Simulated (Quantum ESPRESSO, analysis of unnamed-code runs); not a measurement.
# Vibrations at H_i in LiCl (Fm-3m) from displaced atoms (Quantum ESPRESSO)

Aim: the highest vibrational modes at H_i in LiCl (Fm-3m), charge +1, from forces under small displacements. Model: a cell of 54 host atoms with 1 H put in.

Program: Quantum ESPRESSO 7.5. Level of theory: Quantum ESPRESSO plane-wave DFT, PBE, GBRV 1.5 PBE potentials; relaxation and finite-displacement force constants of a defect supercell. Results are calculated unless marked as measured.

## 1. The structure

The cell holds 55 atoms: 27 Li, 27 Cl and 1 H. Cell: a = 10.921 Å, b = 10.921 Å, c = 10.921 Å, α = 60.0°, β = 60.0°, γ = 60.0°. It derives from LiCl. Nearest the centre at fractional (0.585, 0.415, 0.415): H55 at 0.03 Å, Li45 at 1.26 Å, Cl28 at 1.31 Å, Cl26 at 2.86 Å, Cl44 at 2.87 Å, Cl22 at 2.88 Å, Li47 at 2.88 Å, Li33 at 2.88 Å. The cell carries charge +1.

The host's cell was relaxed beforehand at this level; the supercell's shortest repeat is 10.9 Å, and it is sampled at the zone centre.

## 2. Relaxation

Harmonic modes want a structure without forces; the start is slightly displaced and has no symmetry.

File pw.in:

```
&CONTROL
  calculation = 'relax'
  prefix = 'pwscf'
  outdir = './tmp'
  pseudo_dir = './pseudo'
  tprnfor = .true.
  disk_io = 'low'
  nstep = 90
  forc_conv_thr = 0.00047
  etot_conv_thr = 0.0001
/
&SYSTEM
  ibrav = 0
  A = 10.92062641
  nat = 55
  ntyp = 3
  ecutwfc = 45
  ecutrho = 360
  nbnd = 143
  occupations = 'smearing'
  smearing = 'fd'
  degauss = 0.00073499
  tot_charge = 1
  nosym = .true.
/
&ELECTRONS
  conv_thr = 6d-08
  electron_maxstep = 100
  mixing_beta = 0.5
/
&IONS
  ion_dynamics = 'bfgs'
/
ATOMIC_SPECIES
Li     6.9400 li_pbe_v1.4.uspp.F.UPF
Cl    35.4500 cl_pbe_v1.4.uspp.F.UPF
H      1.0080 h_pbe_v1.4.uspp.F.UPF
CELL_PARAMETERS alat
   0.0000000000    0.7071067815    0.7071067815
   0.7071067815    0.0000000000    0.7071067815
   0.7071067815    0.7071067815    0.0000000000
ATOMIC_POSITIONS alat
Li     0.0000016897    0.0004103412   -0.0003765414
Cl     0.2344789902    0.2350777485    0.2343401868
Li     0.2357848706    0.2375431099   -0.0006760691
Cl     0.4705522692    0.4720773424    0.2361924618
Li     0.4715493125    0.4701264789   -0.0000401788
Cl     0.7080618135    0.7052604389    0.2350737035
Li     0.2330908406   -0.0017712414    0.2331725498
Cl     0.4710816121    0.2339613625    0.4717771155
Li     0.4716198261    0.2354455020    0.2322453713
Cl     0.7063668612    0.4713379026    0.4715601563
Li     0.7050050672    0.4707483041    0.2343582180
Cl     0.9416980656    0.7085639762    0.4702953337
Li     0.4713598509    0.0012147516    0.4706029180
Cl     0.7069533536    0.2358539883    0.7071943888
Li     0.7054241090    0.2358068427    0.4732709296
Cl     0.9406839652    0.4725849240    0.7072707199
Li     0.9419279519    0.4741521883    0.4724515210
Cl     1.1768640221    0.7072091331    0.7078988921
Li    -0.0002593012    0.2366402702    0.2356108958
Cl     0.2366187568    0.4733804002    0.4704764668
Li     0.2359812810    0.4707681460    0.2358770697
Cl     0.4697738528    0.7063110832    0.4711350365
Li     0.4726390159    0.7086797984    0.2338843321
Cl     0.7060153024    0.9436975946    0.4686678376
Li     0.2350660747    0.2355686323    0.4731310909
Cl     0.4723514501    0.4709550778    0.7066005250
Li     0.4710608657    0.4734971611    0.4708166084
Cl     0.7066896620    0.7075910794    0.7069408976
Li     0.7068358022    0.7055765573    0.4713886957
Cl     0.9421997621    0.9444107740    0.7080038296
Li     0.4713713586    0.2366203136    0.7066399545
Cl     0.7085519271    0.4713971045    0.9436103454
Li     0.7053336782    0.4718807025    0.7047879528
Cl     0.9400134209    0.7066885680    0.9415729486
Li     0.9430343763    0.7101900615    0.7059643701
Cl     1.1776542863    0.9430911741    0.9434862192
Li    -0.0002423021    0.4711216659    0.4723693873
Cl     0.2364163784    0.7056869786    0.7069980222
Li     0.2357507287    0.7056583967    0.4717614224
Cl     0.4702260770    0.9441442219    0.7073715272
Li     0.4715271877    0.9419972364    0.4712416048
Cl     0.7043627819    1.1769572605    0.7076051592
Li     0.2327785724    0.4725673781    0.7047084349
Cl     0.4724439373    0.7059454511    0.9438790233
Li     0.4715843887    0.7049958656    0.7088225468
Cl     0.7090870349    0.9427186558    0.9424328050
Li     0.7068871966    0.9414696239    0.7086157427
Cl     0.9420633541    1.1784409900    0.9417194117
Li     0.4705445798    0.4696495047    0.9445356865
Cl     0.7068951349    0.7084335208    1.1785296045
Li     0.7061529852    0.7066580638    0.9420395380
Cl     0.9428199742    0.9422935951    1.1780993458
Li     0.9409155041    0.9417008007    0.9450809688
Cl     1.1775893317    1.1770634545    1.1789746363
H      0.5885049006    0.7051096099    0.7068203668
K_POINTS gamma
```

Launch:

```console
$ OMP_NUM_THREADS=1 mpirun -n 4 pw.x -in pw.in > pw.out
```

What it wrote:

```text
[shortened: banners, details of potentials and solvers, and blank lines are left out]
     gamma-point specific algorithms are used
     bravais-lattice index     =            0
     lattice parameter (alat)  =      20.6370  a.u.
     unit-cell volume          =    6214.7585 (a.u.)^3
     number of atoms/cell      =           55
     number of atomic types    =            3
     number of electrons       =       270.00
     number of Kohn-Sham states=          143
     kinetic-energy cutoff     =      45.0000  Ry
     charge density cutoff     =     360.0000  Ry
     scf convergence threshold =      6.0E-08
     mixing beta               =       0.5000
     number of iterations used =            8  plain     mixing
     energy convergence thresh.=      1.0E-04
     force convergence thresh. =      4.7E-04
     Exchange-correlation=  SLA  PW   PBX  PBC
                           (   1   4   3   4   0   0   0)
     nstep                     =           90
     crystal axes: (cart. coord. in units of alat)
               a(1) = (   0.000000   0.707107   0.707107 )
               a(2) = (   0.707107   0.000000   0.707107 )
               a(3) = (   0.707107   0.707107   0.000000 )
     PseudoPot. # 1 for Li read from file:
     li_pbe_v1.4.uspp.F.UPF
     Pseudo is Ultrasoft, Zval =  3.0
     PseudoPot. # 2 for Cl read from file:
     cl_pbe_v1.4.uspp.F.UPF
     Pseudo is Ultrasoft + core correction, Zval =  7.0
[...]
PseudoPot. # 3 for H  read from file:
     h_pbe_v1.4.uspp.F.UPF
     Pseudo is Ultrasoft, Zval =  1.0
     atomic species   valence    mass     pseudopotential
     Li                3.00     6.94000     Li( 1.00)
     Cl                7.00    35.45000     Cl( 1.00)
     H                 1.00     1.00800     H ( 1.00)
     No symmetry found
     site n.     atom                  positions (alat units)
         1        Li     tau(   1) = (   0.0000017   0.0004103  -0.0003765  )
         2        Cl     tau(   2) = (   0.2344790   0.2350777   0.2343402  )
         3        Li     tau(   3) = (   0.2357849   0.2375431  -0.0006761  )
         4        Cl     tau(   4) = (   0.4705523   0.4720773   0.2361925  )
[...]
number of k points=     1  Fermi-Dirac smearing, width (Ry)=  0.0007
                       cart. coord. in units 2pi/alat
        k(    1) = (   0.0000000   0.0000000   0.0000000), wk =   2.0000000
     Dense  grid:   358371 G-vectors     FFT dimensions: ( 125, 125, 125)
     Smooth grid:   126654 G-vectors     FFT dimensions: (  90,  90,  90)
     starting charge     258.8297, renormalised to     270.0000
     Self-consistent Calculation
     iteration #  1     ecut=    45.00 Ry     beta= 0.50
     total energy              =   -1297.88150029 Ry
     estimated scf accuracy    <       0.64805551 Ry
     iteration #  2     ecut=    45.00 Ry     beta= 0.50
     total energy              =   -1297.91932755 Ry
     estimated scf accuracy    <       0.10602986 Ry
     iteration #  3     ecut=    45.00 Ry     beta= 0.50
     total energy              =   -1297.92849714 Ry
     estimated scf accuracy    <       0.01263319 Ry
[...]
estimated scf accuracy    <       0.00003717 Ry
     iteration #  7     ecut=    45.00 Ry     beta= 0.50
     total energy              =   -1297.93419608 Ry
     estimated scf accuracy    <       0.00000493 Ry
     iteration #  8     ecut=    45.00 Ry     beta= 0.50
     total energy              =   -1297.93420075 Ry
     estimated scf accuracy    <       0.00000039 Ry
     iteration #  9     ecut=    45.00 Ry     beta= 0.50
     End of self-consistent calculation
          k = 0.0000 0.0000 0.0000 ( 15708 PWs)   bands (ev):
   -43.6274 -42.5174 -42.3834 -42.3756 -42.3145 -42.2902 -41.8056 -41.7638
   -41.7533 -41.7516 -41.7406 -41.7297 -41.7294 -41.7210 -41.7189 -41.7105
   -41.7103 -41.7016 -41.6905 -41.6840 -41.6749 -41.6690 -41.6689 -41.6585
   -41.6535 -41.6378 -41.6097 -16.0915 -11.6528 -11.4356 -11.4197 -11.3767
[...]
the Fermi energy is     2.3066 ev
!    total energy              =   -1297.93420093 Ry
     estimated scf accuracy    <       0.00000002 Ry
     smearing contrib. (-TS)   =       0.00000000 Ry
     internal energy E=F+TS    =   -1297.93420093 Ry
     The total energy is F=E-TS. E is the sum of the following terms:
     one-electron contribution =    -292.44490503 Ry
     hartree contribution      =     209.29928161 Ry
     xc contribution           =    -349.44382365 Ry
     ewald contribution        =    -865.34475385 Ry
     convergence has been achieved in   9 iterations
     Forces acting on atoms (cartesian axes, Ry/au):
     atom    1 type  1   force =    -0.00127664    0.00018531   -0.00026622
     atom    2 type  2   force =     0.00264840   -0.00008386    0.00045768
     atom    3 type  1   force =    -0.00514060   -0.00306236    0.00004472
     atom    4 type  2   force =     0.00019124   -0.00135621   -0.00026326
[...]
Total force =     0.256119     Total SCF correction =     0.000238
     BFGS Geometry Optimization
     Energy error            =      6.6E-02 Ry
     Gradient error          =      1.9E-01 Ry/Bohr
     number of scf cycles    =   1
     number of bfgs steps    =   0
     energy             new  =   -1297.9342009300 Ry
     new trust radius        =       0.1889284426 bohr
     new conv_thr            =       0.0000000600 Ry
ATOMIC_POSITIONS (alat)
Li              -0.0000601720        0.0004193209       -0.0003894414
Cl               0.2346073227        0.2350736847        0.2343623647
Li               0.2355357744        0.2373947181       -0.0006739020
Cl               0.4705615360        0.4720116249        0.2361797052
[...]
Self-consistent Calculation
[...]
k = 0.0000 0.0000 0.0000 ( 15708 PWs)   bands (ev):
[...]
the Fermi energy is     2.4608 ev
!    total energy              =   -1298.11945403 Ry
[...]
convergence has been achieved in   6 iterations
     Forces acting on atoms (cartesian axes, Ry/au):
[...]
Total force =     0.001533     Total SCF correction =     0.000038
[...]
number of scf cycles    =  80
     number of bfgs steps    =  79
     energy             old  =   -1298.1194466109 Ry
     energy             new  =   -1298.1194540331 Ry
     CASE: energy            _new < energy            _old
     new trust radius        =       0.0044908684 bohr
[...]
ATOMIC_POSITIONS (alat)
[...]
Self-consistent Calculation
     iteration #  1     ecut=    45.00 Ry     beta= 0.50
     total energy              =   -1298.11945710 Ry
     estimated scf accuracy    <       0.00000209 Ry
     iteration #  2     ecut=    45.00 Ry     beta= 0.50
     total energy              =   -1298.11945757 Ry
     estimated scf accuracy    <       0.00000021 Ry
     iteration #  3     ecut=    45.00 Ry     beta= 0.50
     total energy              =   -1298.11945768 Ry
     estimated scf accuracy    <       0.00000005 Ry
     iteration #  4     ecut=    45.00 Ry     beta= 0.50
     total energy              =   -1298.11945769 Ry
     estimated scf accuracy    <          8.3E-09 Ry
     iteration #  5     ecut=    45.00 Ry     beta= 0.50
     total energy              =   -1298.11945769 Ry
     estimated scf accuracy    <          8.0E-10 Ry
     iteration #  6     ecut=    45.00 Ry     beta= 0.50
     End of self-consistent calculation
          k = 0.0000 0.0000 0.0000 ( 15708 PWs)   bands (ev):
   -41.9901 -41.9880 -41.9438 -41.9419 -41.9416 -41.9342 -41.8863 -41.8614
   -41.8601 -41.8593 -41.8586 -41.8344 -41.8329 -41.8310 -41.8285 -41.8155
   -41.8151 -41.8066 -41.8053 -41.8040 -41.8033 -41.8029 -41.8021 -41.8017
   -41.8003 -41.7606 -41.7594 -12.8538 -11.9114 -11.6660 -11.3754 -11.3451
[...]
the Fermi energy is     2.4605 ev
!    total energy              =   -1298.11945769 Ry
     estimated scf accuracy    <          4.7E-11 Ry
     smearing contrib. (-TS)   =       0.00000000 Ry
     internal energy E=F+TS    =   -1298.11945769 Ry
     The total energy is F=E-TS. E is the sum of the following terms:
     one-electron contribution =    -294.64400224 Ry
     hartree contribution      =     210.63022445 Ry
     xc contribution           =    -349.51016815 Ry
     ewald contribution        =    -864.59551175 Ry
     convergence has been achieved in   6 iterations
     Forces acting on atoms (cartesian axes, Ry/au):
     atom    1 type  1   force =    -0.00000799    0.00008811    0.00006965
     atom    2 type  2   force =     0.00005428    0.00017662   -0.00002487
     atom    3 type  1   force =     0.00005311    0.00006003    0.00008187
     atom    4 type  2   force =    -0.00005399   -0.00014729    0.00013533
[...]
Total force =     0.001434     Total SCF correction =     0.000012
     Energy error            =      3.7E-06 Ry
     Gradient error          =      4.6E-04 Ry/Bohr
     bfgs converged in  81 scf cycles and  80 bfgs steps
     (criteria: energy <  1.0E-04 Ry, force <  4.7E-04 Ry/Bohr)
     End of BFGS Geometry Optimization
     Final energy             =   -1298.1194576905 Ry
Begin final coordinates
ATOMIC_POSITIONS (alat)
Li              -0.0011021165        0.0015795265       -0.0004814716
Cl               0.2350674618        0.2376589186        0.2373769035
Li               0.2349118220        0.2375552994       -0.0003715205
Cl               0.4712452594        0.4738402075        0.2365852640
[...]
End final coordinates
   JOB DONE.
```

Elapsed: 46 min, on 4 MPI ranks of Arm Neoverse V1, shared host; peak memory 1.9 GiB; 3.1 h of CPU time.

The steps of the relaxation (22 of 81):

```
step  energy less that of the first step (eV)
   0                                   0.0000
   4                                  -1.8049
   8                                  -2.0209
  11                                  -2.0532
  15                                  -2.0663
  19                                  -2.0845
  23                                  -2.1372
  27                                  -2.2062
  30                                  -2.2496
  34                                  -2.3100
  38                                  -2.3642
  42                                  -2.4296
  46                                  -2.4783
  50                                  -2.4960
  53                                  -2.5049
  57                                  -2.5122
  61                                  -2.5162
  65                                  -2.5176
  69                                  -2.5186
  72                                  -2.5195
  76                                  -2.5201
  80                                  -2.5205
```

The atoms that moved most (Å):

```csv
atom,dx,dy,dz,length
H55,0.022,-1.223,0.007,1.224
Li45,-0.312,0.337,-0.027,0.460
Li33,0.308,-0.285,0.020,0.420
Cl26,0.184,0.233,0.007,0.297
Cl28,-0.168,-0.156,0.005,0.229
Li47,-0.034,0.219,-0.018,0.222
Li31,0.008,-0.185,0.004,0.185
Li35,0.170,-0.036,0.012,0.174
```

From the first step to the last the energy fell by 2.521 eV, and the largest move was 1.22 Å (H55).

## 3. Displaced atoms

Forces at +u and −u give one row of force constants by a central difference; the threshold is tighter, since small differences of forces are read.

5 atoms, the light atom and those nearest to it (Cl26, Cl28, Li33, Li45 and H55) are moved by ±0.015 Å along x, y and z, one at a time: 30 runs. The first:

File pw.in:

```
&CONTROL
  calculation = 'scf'
  prefix = 'pwscf'
  outdir = './tmp'
  pseudo_dir = './pseudo'
  tprnfor = .true.
  disk_io = 'low'
/
&SYSTEM
  ibrav = 0
  A = 10.92062641
  nat = 55
  ntyp = 3
  ecutwfc = 45
  ecutrho = 360
  nbnd = 143
  occupations = 'smearing'
  smearing = 'fd'
  degauss = 0.00073499
  tot_charge = 1
  nosym = .true.
/
&ELECTRONS
  conv_thr = 1d-09
  electron_maxstep = 100
  mixing_beta = 0.5
  startingpot = 'file'
  startingwfc = 'file'
/
ATOMIC_SPECIES
Li     6.9400 li_pbe_v1.4.uspp.F.UPF
Cl    35.4500 cl_pbe_v1.4.uspp.F.UPF
H      1.0080 h_pbe_v1.4.uspp.F.UPF
CELL_PARAMETERS alat
   0.0000000000    0.7071067815    0.7071067815
   0.7071067815    0.0000000000    0.7071067815
   0.7071067815    0.7071067815    0.0000000000
ATOMIC_POSITIONS alat
Li    -0.0011021165    0.0015795265   -0.0004814716
Cl     0.2350674618    0.2376589186    0.2373769035
[... 19 atom lines left out ...]
Cl     0.4687654777    0.7117140757    0.4709161481
[... 3 atom lines left out ...]
Cl     0.4905836046    0.4923037569    0.7072373029
[... 1 atom line left out ...]
Cl     0.6912813673    0.6933093338    0.7074165638
[... 15 atom lines left out ...]
Cl     0.4686950580    0.7119464550    0.9432762900
Li     0.4429736102    0.7358647338    0.7063734227
[... 9 atom lines left out ...]
H      0.5904789772    0.5930808861    0.7074633508
K_POINTS gamma
```

What it wrote:

```text
[shortened: banners, details of potentials and solvers, and blank lines are left out]
[banner, memory and clock lines left out]
     gamma-point specific algorithms are used
     bravais-lattice index     =            0
     lattice parameter (alat)  =      20.6370  a.u.
     unit-cell volume          =    6214.7585 (a.u.)^3
     number of atoms/cell      =           55
     number of atomic types    =            3
     number of electrons       =       270.00
     number of Kohn-Sham states=          143
     kinetic-energy cutoff     =      45.0000  Ry
     charge density cutoff     =     360.0000  Ry
     scf convergence threshold =      1.0E-09
     mixing beta               =       0.5000
     number of iterations used =            8  plain     mixing
     Exchange-correlation=  SLA  PW   PBX  PBC
                           (   1   4   3   4   0   0   0)
     crystal axes: (cart. coord. in units of alat)
               a(1) = (   0.000000   0.707107   0.707107 )
[...]
The initial density is read from file :
     ./tmp/pwscf.save/charge-density
     Self-consistent Calculation
     iteration #  1     ecut=    45.00 Ry     beta= 0.50
     total energy              =   -1298.11560999 Ry
     estimated scf accuracy    <       0.01525314 Ry
     iteration #  2     ecut=    45.00 Ry     beta= 0.50
[...]
total energy              =   -1298.11940741 Ry
     estimated scf accuracy    <       0.00000002 Ry
     iteration # 10     ecut=    45.00 Ry     beta= 0.50
[...]
k = 0.0000 0.0000 0.0000 ( 15708 PWs)   bands (ev):
   -41.9908 -41.9833 -41.9495 -41.9392 -41.9389 -41.9375 -41.8865 -41.8633
[...]
the Fermi energy is     2.4602 ev
!    total energy              =   -1298.11940741 Ry
     estimated scf accuracy    <          8.9E-10 Ry
[...]
convergence has been achieved in  10 iterations
     Forces acting on atoms (cartesian axes, Ry/au):
     atom    1 type  1   force =    -0.00004537    0.00009762    0.00006948
[...]
Total force =     0.005219     Total SCF correction =     0.000106
```

The job ended after 40 s (4 MPI ranks; peak memory 1.8 GiB).

Force on H55 when it is itself moved (eV/Å):

```
move       Fx       Fy       Fz
  −x   0.0490  -0.0013  -0.0014
  +x  -0.0532  -0.0057  -0.0015
  −y   0.0001   0.0475  -0.0015
  +y  -0.0044  -0.0544  -0.0015
  −z  -0.0020  -0.0034   0.0276
  +z  -0.0021  -0.0034  -0.0306
```

The 30 runs took 18 min together.

## 4. The modes

The force constants among the moved atoms are symmetrised, corrected on the diagonal by the sum over all atoms, weighted by the masses and diagonalised.

Frequencies (cm⁻¹): 69, 107, 113, 117, 121, 162, 164, 289, 291, 307, 332, 342, 730, 946, 998.

The highest, neighbours within 1.3 cm⁻¹ together:

| mode (cm⁻¹) | modes | mostly on | share |
| --- | --- | --- | --- |
| 998 | 1 | H55 | 0.96 |
| 946 | 1 | H55 | 0.98 |
| 730 | 1 | H55 | 0.98 |
| 342 | 1 | 2 Cl atoms | 0.92 |
| 332 | 1 | 2 Li atoms | 0.92 |
| 307 | 1 | 2 Li atoms | 1.00 |
| 291 | 1 | 2 Li atoms | 0.97 |
| 289 | 1 | 2 Li atoms | 0.98 |

With one mass changed (modes that lie mostly on that atom and can be followed):

```
atom  new mass (u)  mode (cm⁻¹)  with the new mass (cm⁻¹)  old over new
 H55         2.014          998                       721         1.384
 H55         2.014          946                       676         1.398
 H55         2.014          730                       522         1.400
```

## 5. What came out

```yaml
atoms_displaced: 5
highest_modes: 998, 946, 730, 342 cm⁻¹
highest_mode_lies_on: H55, share 0.96
```

**Reading.** The highest mode lies at 998 cm⁻¹, with a share of 0.96 on H55. In the relaxed cell the nearest neighbours of H55 are Cl28 at 1.55 Å, Cl26 at 1.56 Å and Li45 at 2.24 Å. A mass of 2.01 u on H55 moves the 998 cm⁻¹ mode to 721 cm⁻¹, a ratio of 1.384 against 1.414 for the atom alone on a fixed wall. The host's spectrum isn't part of this session; modes inside it are discrete here only because the other atoms are held. The runs told in this session's steps took 64 min of wall time together, on 4 MPI ranks. Limits: harmonic modes at zero temperature, one cell at the zone centre, and PBE's own bond lengths, which move frequencies by a few per cent; hydrogen in a bridge or a short hydrogen bond is strongly anharmonic, and modes on the outer displaced atoms depend on the cut.

[Logs are printed without paths, hosts, clocks, repeated set-up lines and the standing remarks that a program may print on its own settings, such as how far it seeks lower states.]

[Hosts, paths, dates, database ids (printed as entryN), source tags and the programs' standing remarks are cut or masked in the printed files.]
